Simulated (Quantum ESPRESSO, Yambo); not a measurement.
# Excitons of GaP (P6_3mc): kernels and approximations, part 2 of 4

Wanted: excitons and ε₂ of GaP (P6_3mc), with cost.

Quantum ESPRESSO 7.5 and Yambo 5.3.0; LDA and many-body steps on it, plane waves. Known limits of the many-body steps: not at the basis limit; no spin-orbit coupling; bindings not settled in the k mesh.

So far. Step 4 (Screening and self-energy, 6×6×4 mesh, 81 bands …): The gap on the mesh goes from 1.19 eV to 2.22 eV, a correction of +1.03 eV. Step 5 (Empty states on the mesh, 6×6×4 mesh, 44 bands): On this mesh the gap is 1.194 eV.

### 7. Excitons

Optical absorption needs the electron-hole interaction, solved here in a basis of vertical transitions on the mesh.

This step: Bethe-Salpeter equation on LDA with a scissors shift, plane waves, norm-conserving pseudopotentials.

File bse3.in:

```
optics
bss
bse
em1s
dipoles
rim_cut
RandQpts= 1000000
RandGvec= 1 RL
Chimod= "HARTREE"
BSKmod= "SEX"
BSEmod= "resonant"
BSSmod= "d"
BSENGexx= 20 Ry
BSENGBlk= 4 Ry
% BSEQptR
 1 | 1 |
%
% BSEBands
 21 | 30 |
%
% BEnRange
 0 | 4 | eV
%
% BDmRange
 0.1 | 0.1 | eV
%
BEnSteps= 81
% BLongDir
 1 | 0 | 0 |
%
% BndsRnXs
 9 | 44 |
%
NGsBlkXs= 4 Ry
% LongDrXs
 1 | 1 | 1 |
%
% KfnQP_E
 1.031 | 1.0 | 1.0 |
%
WRbsWF
FFTGvecs= 47 Ry
```

Launch:

```sh
OMP_NUM_THREADS=1 mpirun -n 4 yambo -F bse3.in -J bse3 -C bse3 > bse3.log
```

The log of the run:

```text
 Yambo, version 5.3.0

 [02] CORE Variables Setup
 =========================

  [... cell, symmetries and grids as in the set-up ...]

  [02.05] Energies & Occupations
  ==============================

  [X] === General ===
  [X] Electronic Temperature                        :  0.000000  0.000000 [eV K]
  [X] Bosonic    Temperature                        :  0.000000  0.000000 [eV K]
  [X] Finite Temperature mode                       : no
  [X] El. density                                   :  0.64242E+24 [cm-3]
  [X] Fermi Level                                   :  8.059427 [eV]

  [X] === Gaps and Widths ===
  [X] Conduction Band Min                           :  1.193851 [eV]
  [X] Valence Band Max                              :  0.000000 [eV]
  [X] Filled Bands                                  :  26
  [X] Empty Bands                                   :   27   44
  [X] Direct Gap                                    :  1.193851 [eV]
  [X] Direct Gap localized at k                     :  1
  [X] Indirect Gap                                  :  1.193851 [eV]
  [X] Indirect Gap between kpts                     :  1  1
  [X] Last valence band width                       :  2.909660 [eV]
  [X] 1st conduction band width                     :  1.947007 [eV]

 [03] Transferred momenta grid and indexing
 ==========================================

 [BZ sampling] Q-grid is User defined and/or read from the database

 IBZ Q-points                                      :  24
 BZ  Q-points                                      :  144

 K/Q-points units:
 rlu = crystal or reduced units; cc = cartesian coordinates; iku = interal k-units

 Q [ 1]         [rlu]:  0.000000  0.000000  0.000000
 Q [ 2]         [rlu]:  0.000000  0.000000  0.250000
 Q [ 3]         [rlu]:  0.000000  0.000000 -0.500000
 Q [ 4]         [rlu]:  0.20469E-16  0.16667       0.0000
 Q [ 5]         [rlu]:  0.20469E-16  0.16667      0.25000
 Q [ 6]         [rlu]:  0.20469E-16  0.16667     -0.50000
 Q [ 7]         [rlu]:  0.40939E-16  0.33333       0.0000
 Q [ 8]         [rlu]:  0.40939E-16  0.33333      0.25000
 Q [ 9]         [rlu]:  0.40939E-16  0.33333     -0.50000
 Q [10]         [rlu]: -0.61408E-16 -0.50000       0.0000
     [... 12 further rows ...]
 Q [23]         [rlu]: -0.40939E-16 -0.33333      0.25000
 Q [24]         [rlu]: -0.166667 -0.333333  0.250000

  [03.01] X + BSE indexes
  =======================

   [03.01.01] Sigma indexes
   ========================

 [04] Coloumb potential Random Integration (RIM)
 ===============================================

  [04.01] RIM initialization
  ==========================

  * Diagonal components only detected *

  8 x (sBL volume)        :  0.025228 [a.u.]
  sBZ random points       :  1000000
  Points outside the sBZ  :   7994252
  RL volume               :  0.454105 [a.u.]
  Integrated volume       :  0.454432 [a.u.]

  [04.02] RIM integrals
  =====================

  Gamma point sphere radius             :  0.053200 [a.u.]
  Points outside the sphere             :   799554
  [Int_sBZ(q=0) 1/q^2]*(Vol_sBZ)^(-1/3) =:  7.689225
                                 should be <:  7.795600

  Summary of Coulomb integrals for non-metallic bands |Q|[au] RIM/Bare

  Q [1] 0.100000E-4 0.986355 * Q [2] 0.131255 0.987371
  Q [4] 0.166561 1.086100 * Q [5] 0.212062 1.046242
  Q [22] 0.212062 1.046446 * Q [3] 0.262510 1.003238
  Q [13] 0.288492 1.030243 * Q [6] 0.310893 1.011373
  Q [14] 0.316947 1.022958 * Q [7] 0.333122 1.022475
  Q [23] 0.358048 1.018225 * Q [8] 0.358048 1.018186
[...]
Q [18] 0.512942 1.008034 * Q [11] 0.516635 1.009430
  Q [12] 0.564442 1.006867 * Q [19] 0.576985 1.008087
  Q [20] 0.591725 1.007534 * Q [21] 0.633895 1.005931

 [WARNING] [BS] User bands 21-30 break level degeneracy

 [05] External/Internal QP corrections
 =====================================

 [QP_apply] Action to be applied: USER defined scissor

  [05.01]  QP corrections report
  ==============================

  [K+QP] === General ===
[...]
[coarse-grid] Minimum Bare Gap        [ev]:  1.193851
  [coarse-grid] Minimum Gap Correction  [ev]:  1.031000

  Eqp @ K [ 1]
  -142.6778 -142.6778  -93.8929  -93.8928  -93.8914  -93.8914  -93.8913  -93.8913
  -14.85051 -14.77264 -14.76722 -14.76722 -14.75307 -14.75307 -14.68417 -14.68417
  -14.66400 -14.66400 -12.63278 -10.56404  -6.83210  -1.25517  -1.25517  -0.18774
  -0.341657E-6   0.00000      2.22485      2.64391      4.57880      4.57880      4.95430      6.46723
    6.46723   8.89544   8.89544   9.10651  10.17449  10.86324  11.21729  11.21729
   12.17387  14.25896  15.53079  15.53080
  Eqp @ K [ 2]
  -142.6778 -142.6778  -93.8928  -93.8927  -93.8913  -93.8913  -93.8912  -93.8912
[...]
12.11704  13.81299  13.81300  14.83695
  Eqp @ K [ 3]
[...]
14.34882  14.34882  14.34883  14.34884
  Eqp @ K [ 4]
[...]
13.93547  14.19290  14.80456  15.25809
  Eqp @ K [ 5]
[...]
13.78496  14.15469  14.18625  16.29663
  Eqp @ K [ 6]
[...]
14.02020  14.02020  15.55850  15.55850
  Eqp @ K [ 7]
[...]
15.02021  15.23637  16.29567  16.60579
  Eqp @ K [ 8]
[...]
15.30415  15.79635  16.49081  17.04120
  Eqp @ K [ 9]
[...]
16.27027  16.27028  17.06378  17.06386
[...]
-2.517923 -1.220545  2.404767  3.755940  4.714084  5.575886  6.762953  7.301722
    8.96592  10.41589  11.36786  12.08269  12.24363  12.60629  13.01232  13.43479
     [... 69 further rows ...]
    8.84210   9.09218   9.74438  11.35150  12.37994  12.77325  13.49694  13.90184
   14.02769  15.32345  16.13927  16.88856

 [06] Dipoles
 ============

  [06.01] Setup: observables and procedures
  =========================================

  [WARNING] [x,Vnl] slows the Dipoles computation. To neglect it rename the ns.kb_pp file

  [WARNING] [r,Vnl^pseudo] included in position and velocity dipoles.

  [WARNING] In case H contains other non local terms, these are neglected

 [07] Static Dielectric Matrix
 =============================

 [WR./bse3//ndb.em1s]------------------------------------------------------------
  Brillouin Zone Q/K grids (IBZ/BZ)                :   24  144   24  144
  RL vectors                                       :  2985 [WF]
  Coulomb cutoff potential                         : none
  Electronic Temperature                           :  0.000000 [K]
  Bosonic    Temperature                           :  0.000000 [K]
  Static diel. fun.  energies                      : Slater exchange(X)+Perdew & Wang(C)
  wavefunctions                                    : Slater exchange(X)+Perdew & Wang(C)
  Global Gauge                                     : length
  X matrix size                                    :   85
  X band range                                     :    9   44
  X e/h energy range                               : -1.000000 -1.000000 [eV]
  X Time ordering                                  : T
  X Hxc Kernel                                     : HARTREE
  X Drude frequency                                :  0.000000  0.000000
  X poles                                          :  100.0000 [o/o]
  RL vectors in the sum                            :  2985
  [r,Vnl] included                                 : yes
  Field direction                                  :  0.577350E-5  0.577350E-5  0.577350E-5
  BZ energy Double Grid                            : no
  BZ energy DbGd points                            : 0
  BZ Q point size factor                           : -1.000000
  X Optical Averaged directions                    : none

 [08] Bethe Salpeter Equation driver
 ===================================

  [08.01] Bethe Salpeter Equation @q1
  ===================================

   [08.01.01] Transition pre-analysis @q1
   ======================================

   [08.01.02] Transition Groups build-up @q1
   =========================================

   [BSK] Transition groups (total):   48
   [BSK] Size (resonant):   3456
   [BSK]         (total):   3456
   [BSK] N. of matrices :  1

   [08.01.03] Loading Dipoles @q1
   ==============================

   [08.01.04] Independent Particles properties @q1
   ===============================================

   ==========================================================

   [BSE] Exchange components :   833
   [BSE] Correlation components :    85   427

    [08.01.05.01] Screened interaction header I/O
    =============================================

    [08.01.05.02] Main kernel loop
    ==============================

    [08.01.05.03] Wave-Function Phases
    ==================================

    [BSE] WF phases found       :  72.08333 [o/o]

   [08.01.06] BSE solver(s) @q1
   ============================

   [08.01.07] Diago Solver @q1
   ===========================

 [11] Game Over & Game summary
```

This step gave:

| Quantity | Value |
| --- | --- |
| transitions in the window | 3456 |
| direct gap of the transition levels | 2.225 eV |
| lowest state | 2.088 eV |
| first strong exciton (over a fiftieth of the strongest listed) | 2.513 eV |
| binding of the lowest state below the direct gap | 0.1373 eV |
| Coulomb term of one mesh cell | 0.1524 eV |

The binding is 0.90 times the screened Coulomb term of one mesh cell (0.15 eV), so it is not shown settled.

The lowest state lies at 2.088 eV, 0.137 eV under the direct gap.

Lines within 3 meV are set at the lowest of them, and the highest group, which the list may cut short, is left out. Exciton lines, with heights relative to the strongest:

| position (eV) | lines merged | strength, relative |
| --- | --- | --- |
| 2.088 | 2 | 0.0 |
| 2.287 | 1 | 0.0 |
| 2.513 | 2 | 42 |
| 2.520 | 2 | 0.0 |
| 2.538 | 2 | 0.0 |
| 2.699 | 1 | 0.0 |
| 3.315 | 2 | 100 |
| 3.324 | 2 | 0.0 |
| 3.334 | 1 | 0.0 |
| 3.354 | 3 | 0.1 |
| 3.409 | 4 | 19 |

Field along x; broadening 0.1 eV; transition window only. Limits: finite bands, cutoff and mesh; no spin-orbit coupling; exciton not shown settled in the k mesh. The ε₂ by photon energy; read off at these points:

| photon energy (eV) | BSE | no electron-hole interaction |
| --- | --- | --- |
| 0.00 | 0.117 | 0.0929 |
| 0.10 | 0.123 | 0.0973 |
| 0.20 | 0.130 | 0.102 |
| 0.30 | 0.137 | 0.107 |
| 0.45 | 0.149 | 0.116 |
| 0.55 | 0.159 | 0.122 |
| 0.65 | 0.169 | 0.129 |
| 0.75 | 0.181 | 0.136 |
| 0.85 | 0.193 | 0.145 |
| 0.95 | 0.208 | 0.154 |
| 1.10 | 0.233 | 0.170 |
| 1.20 | 0.253 | 0.182 |
| 1.30 | 0.277 | 0.197 |
| 1.40 | 0.304 | 0.213 |
| 1.50 | 0.337 | 0.231 |
| 1.60 | 0.377 | 0.254 |
| 1.75 | 0.457 | 0.296 |
| 1.85 | 0.531 | 0.333 |
| 1.95 | 0.635 | 0.381 |
| 2.05 | 0.790 | 0.446 |
| 2.15 | 1.05 | 0.542 |
| 2.25 | 1.56 | 0.697 |
| 2.40 | 4.16 | 1.24 |
| 2.50 | 8.59 | 2.34 |
| 2.60 | 5.47 | 5.35 |
| 2.70 | 2.95 | 4.99 |
| 2.80 | 2.38 | 2.39 |
| 2.90 | 2.56 | 1.63 |
| 3.05 | 4.10 | 1.57 |
| 3.15 | 7.30 | 1.91 |
| 3.25 | 16.5 | 2.73 |
| 3.35 | 23.1 | 4.80 |
| 3.45 | 17.5 | 10.3 |
| 3.55 | 21.0 | 13.8 |
| 3.60 | 21.1 | 12.5 |
| 3.70 | 13.7 | 15.2 |
| 3.80 | 11.9 | 14.0 |
| 3.90 | 14.5 | 8.61 |
| 4.00 | 16.6 | 8.38 |

The program warns that the window of bands cuts a degenerate level, which breaks the symmetry of states and spectrum.

### 8. Triplet (no exchange term)

bse4.in, as its differences from bse3.in of step 7:

```diff
@@ -12,3 +12,3 @@
 BSSmod= "d"
-BSENGexx= 20 Ry
+BSENGexx= 1 RL
 BSENGBlk= 4 Ry
```

Launch:

```sh
OMP_NUM_THREADS=1 mpirun -n 4 yambo -F bse4.in -J bse4,bse3_W -C bse4 > bse4.log
```

The log of the run:

```text
 Yambo, version 5.3.0

 [02] CORE Variables Setup
 =========================

  [... cell, symmetries and grids as in the set-up ...]

  [02.05] Energies & Occupations
  ==============================

  [X] === General ===
  [X] Electronic Temperature                        :  0.000000  0.000000 [eV K]
  [X] Bosonic    Temperature                        :  0.000000  0.000000 [eV K]
  [X] Finite Temperature mode                       : no
  [X] El. density                                   :  0.64242E+24 [cm-3]
  [X] Fermi Level                                   :  8.059427 [eV]

  [X] === Gaps and Widths ===
  [X] Conduction Band Min                           :  1.193851 [eV]
  [X] Valence Band Max                              :  0.000000 [eV]
  [X] Filled Bands                                  :  26
  [X] Empty Bands                                   :   27   44
  [X] Direct Gap                                    :  1.193851 [eV]
  [X] Direct Gap localized at k                     :  1
  [X] Indirect Gap                                  :  1.193851 [eV]
  [X] Indirect Gap between kpts                     :  1  1
  [X] Last valence band width                       :  2.909660 [eV]
  [X] 1st conduction band width                     :  1.947007 [eV]

 [03] Transferred momenta grid and indexing
 ==========================================

 IBZ Q-points                                      :  24
 BZ  Q-points                                      :  144

 K/Q-points units:
 rlu = crystal or reduced units; cc = cartesian coordinates; iku = interal k-units

 Q [ 1]         [rlu]:  0.000000  0.000000  0.000000
 Q [ 2]         [rlu]:  0.000000  0.000000  0.250000
 Q [ 3]         [rlu]:  0.000000  0.000000 -0.500000
[...]
[K+QP] Empty Bands                                :   27   44
  [K+QP] Direct Gap                                 :  2.224851 [eV]
  [K+QP] Direct Gap localized at k                  :  1
  [K+QP] Indirect Gap                               :  2.224851 [eV]
  [K+QP] Indirect Gap between kpts                  :  1  1
  [K+QP] Last valence band width                    :  2.909660 [eV]
  [K+QP] 1st conduction band width                  :  1.947007 [eV]

  [coarse-grid] Minimum Bare Gap        [ev]:  1.193851
  [coarse-grid] Minimum Gap Correction  [ev]:  1.031000

  Eqp @ K [ 1]
  -142.6778 -142.6778  -93.8929  -93.8928  -93.8914  -93.8914  -93.8913  -93.8913
  -14.85051 -14.77264 -14.76722 -14.76722 -14.75307 -14.75307 -14.68417 -14.68417
  -14.66400 -14.66400 -12.63278 -10.56404  -6.83210  -1.25517  -1.25517  -0.18774
[...]
12.17387  14.25896  15.53079  15.53080
  Eqp @ K [ 2]
[...]
12.11704  13.81299  13.81300  14.83695
  Eqp @ K [ 3]
[...]
14.34882  14.34882  14.34883  14.34884
[...]
Eqp @ K [ 8]
[...]
Eqp @ K [ 9]
[...]
16.27027  16.27028  17.06378  17.06386
[...]
8.96592  10.41589  11.36786  12.08269  12.24363  12.60629  13.01232  13.43479
     [... 69 further rows ...]
    8.84210   9.09218   9.74438  11.35150  12.37994  12.77325  13.49694  13.90184
   14.02769  15.32345  16.13927  16.88856

 [06] Dipoles
 ============

  [06.01] Setup: observables and procedures
  =========================================

  [WARNING] [r,Vnl^pseudo] included in position and velocity dipoles.

  [WARNING] In case H contains other non local terms, these are neglected

 [07] Static Dielectric Matrix
 =============================

    [08.01.05.02] Main kernel loop
    ==============================

    [08.01.05.03] Wave-Function Phases
    ==================================

    [BSE] WF phases found       :  72.08333 [o/o]

   [08.01.06] BSE solver(s) @q1
   ============================

   [08.01.07] Diago Solver @q1
   ===========================

 [11] Game Over & Game summary
```

The lowest triplet lies at 2.083 eV; without spin-orbit coupling triplets are dark, so no spectrum is read.

The program warns that the window of bands cuts a degenerate level, which breaks the symmetry of states and spectrum.

### 9. Empty states on the mesh, 9×9×6 mesh, 44 bands

This step: Quantum ESPRESSO 7.5; DFT, LDA, plane waves, norm-conserving pseudopotentials.

File pw.in:

```
&control
  calculation = 'nscf'
  prefix = 'x'
  outdir = 'o'
  pseudo_dir = 'pseudo'
/
&system
  ibrav = 0
  nat = 4
  ntyp = 2
  ecutwfc = 104.0
  nbnd = 44
  force_symmorphic = .true.
/
&electrons
  conv_thr = 1e-9
  electron_maxstep = 80
  diago_full_acc = .true.
  diago_thr_init = 5e-6
/
ATOMIC_SPECIES
  Ga 69.723 Ga.upf
  P 30.974 P.upf
CELL_PARAMETERS angstrom
  3.8417188846 -0.0000000000 0.0000000000
  -1.9208594423 3.3270261483 0.0000000000
  0.0000000000 0.0000000000 6.3329327300
ATOMIC_POSITIONS crystal
  Ga 0.6666666667 0.3333333333 0.5000544900
  Ga 0.3333333333 0.6666666667 0.0000544900
  P 0.6666666667 0.3333333333 0.8739455100
  P 0.3333333333 0.6666666667 0.3739455100
K_POINTS automatic
  9 9 6 0 0 0
```

Launch:

```sh
OMP_NUM_THREADS=1 mpirun -n 4 pw.x -nk 4 -in pw.in > pw.out
```

The log of the run:

```text
[banner, memory and clock lines left out]
Program PWSCF v.7.5 starts

     Atomic positions and unit cell read from directory:
     o/x.save/

     Message from routine setup:
     using ibrav=0 with symmetry is DISCOURAGED, use correct ibrav instead

     G-vector sticks info

     bravais-lattice index     =            0
     lattice parameter (alat)  =       7.2598  a.u.
     unit-cell volume          =     546.2397 (a.u.)^3
     number of atoms/cell      =            4
     number of atomic types    =            2
     number of electrons       =        52.00
[...]
18.9206  21.4884  21.5167  21.5167

          k = 0.0000 0.0000 0.2022 (  9777 PWs)   bands (ev):

  -134.6184-134.6184 -85.8333 -85.8333 -85.8319 -85.8319 -85.8318 -85.8318
[...]
7.6744   7.6744   9.6099  10.4897  11.9806  11.9806  12.7161  12.8660
    12.8660  15.5208  16.6730  16.9281  16.9281  18.0855  18.9555  18.9555
    19.9936  20.4959  20.4959  22.3181

          k = 0.0000 0.0000-0.3033 (  9842 PWs)   bands (ev):

     [... further k-points ...]

     highest occupied, lowest unoccupied level (ev):     8.0594    9.2533

     XML data file, pseudopotentials, collected wavefunctions
```

Elapsed: 33 s, on 4 MPI ranks; peak memory 0.43 GiB; 2.2 min of CPU time.

This step gave:

```
gap                                                           : 1.194 eV
k of the valence top                                          : 0, 0, 0
k of the conduction bottom                                    : 0, 0, 0
least direct gap                                              : 1.194 eV
k points computed                                             : 62
lowest point of the top converged band, above the valence top : 13.32 eV
```

On this mesh the gap is 1.194 eV.

### 10. Conversion and set-up

This step: Yambo 5.3.0; conversion and set-up on LDA, plane waves, norm-conserving pseudopotentials.

Launch:

```sh
(cd o/x.save; p2y > p2y.log; mv SAVE ../..); yambo > setup.log
```

The log of the run:

```text
 Yambo, version 5.3.0

 [02] CORE Variables Setup
 =========================

  [02.01] Unit cells
  ==================

  Cell kind             :  HCP
  Atoms in the cell     :  Ga  P
  number of Ga atoms    :  2
  number of P  atoms    :  2

  List of atomic masses
  Mass of Ga    :  69.72300
  Mass of P     :  30.97400

  List of atomic coordinates    : [cc]
  Ga1       :  3.629898  2.095723  5.984406  order 1
  Ga2       : -0.36299E-09   4.1914      0.65211E-03  order 2
  P1       :   3.62990   2.09572  10.45895  order 3
[...]
Q [ 1]         [rlu]:  0.000000  0.000000  0.000000
 Q [ 2]         [rlu]:  0.000000  0.000000  0.166667
 Q [ 3]         [rlu]:  0.000000  0.000000  0.333333
[...]
Q [ 8]         [rlu]:  0.13646E-16  0.11111     -0.50000
 Q [ 9]         [rlu]:  0.27292E-16  0.22222       0.0000
 Q [10]         [rlu]:  0.27292E-16  0.22222      0.16667
     [... 38 further rows ...]
 Q [49]         [rlu]: -0.13646E-16 -0.11111      0.16667
 Q [50]         [rlu]: -0.13646E-16 -0.11111      0.33333

 Remaining 12 points informations can be written running with -fatlog

  [03.01] X indexes
  =================

   [03.01.01] Sigma indexes
   ========================

 [06] Game Over & Game summary
```

[end of part 2 of 4]

[Paths, hosts, dates, memory and timing lines, banners, echoed tables and standing remarks are left out of the program output.]

[Logs are printed without paths, hosts, clocks, repeated set-up lines and the standing remarks that a program may print on its own settings, such as how far it seeks lower states.]

[Runs of the session that timed out or met a known fault of the program may be left out.]

[Hosts, paths, dates, database ids (printed as entryN), source tags and the programs' standing remarks are cut or masked in the printed files.]
